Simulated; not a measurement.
## NbB2 (P6/mmm): heat capacity C_V against temperature, fitted and tested on a withheld row

System: NbB2 (P6/mmm), 1 Nb and 2 B in the cell. Cell as run: a = 3.096, b = 3.096, c = 3.288 Å, angles 90.0, 90.0, 120.0°, 3 atoms. From the study “NbB2 (P6/mmm): from the cell to its phonons”.

Method: DFT PBEsol, scalar-relativistic, plane waves, PAW. Settings shared by all rows: cutoff 420 eV, 18×18×16 k-mesh, 3×3×4 q-mesh, Methfessel-Paxton occupations, smearing width 0.2 eV. The phonon runs are without spin polarisation, although the cell has an odd electron count. These are harmonic frequencies at zero temperature: anharmonic shifts, linewidths and thermal expansion are left out.

Harmonic thermodynamic functions per atom, from the density of states. Interpolated from a 3×3×4 q mesh.

Computed values, one withheld:

```csv
temperature (K),heat capacity C_V (J/mol-atom/K)
0,0.00
50,1.08
100,4.75
200,11.30
300,16.17
400,19.12
500,20.89
600,21.98
700,22.70
800,23.19
900,?
1000,23.80
```

Choose a law, fit it, and give the withheld heat capacity C_V (temperature = 900 K).

**Law.** At high temperature the harmonic heat capacity approaches 3R as C_V = 3R (1 − Θ²/20T²), a straight line in 1/T², with Θ the second-moment Debye temperature. Only rows above 0.85 × 3R are used. In symbols, C_V = c0 + c1 (10⁴/T²), with heat capacity C_V in J/mol-atom/K.

**Fit.** Least squares on 4 rows: the means are 0.0184528 for 10⁴/T² and 22.9175 for the value; the sums about the means are Sxx = 1.7023e-4 and Sxy = -0.0173978. So c1 = Sxy/Sxx = -102.203 and c0 = 22.9175 − c1 × 0.0184528 = 24.8034.

```csv
temperature (K),10⁴/T²,computed,fit,computed − fit
600,0.027778,21.98,21.964,0.016
700,0.020408,22.70,22.718,-0.018
800,0.015625,23.19,23.206,-0.016
1000,0.01,23.80,23.781,0.019
```

The intercept, 24.8, stands against 3R = 24.94 J/(mol K). From the slope, Θ = √(−20 × 10⁴ c1 / c0) = 908 K. The 1/T⁴ term that the line leaves out flattens the slope, so this Θ is somewhat low.

**Prediction.** At temperature = 900 K, 10⁴/T² = 0.012346, so the law predicts 23.542 J/mol-atom/K. The computed value is 23.54 J/mol-atom/K, within one unit of its last digit of the prediction. The row lies between fitted rows, so this is an interpolation. The miss is of the size of the rounding of the printed values.

The run (DFPT phonons, PBEsol, NbB2, 3 atoms, k-mesh 18×18×16, cutoff 420 eV, q-mesh 3×3×4) took 6.4 min on 4 threads of Arm Neoverse V2, shared host.

[Logs are printed without paths, hosts, clocks, repeated set-up lines and the standing remarks that a program may print on its own settings, such as how far it seeks lower states.]

[Hosts, paths, dates, database ids (printed as entryN), source tags and the programs' standing remarks are cut or masked in the printed files.]
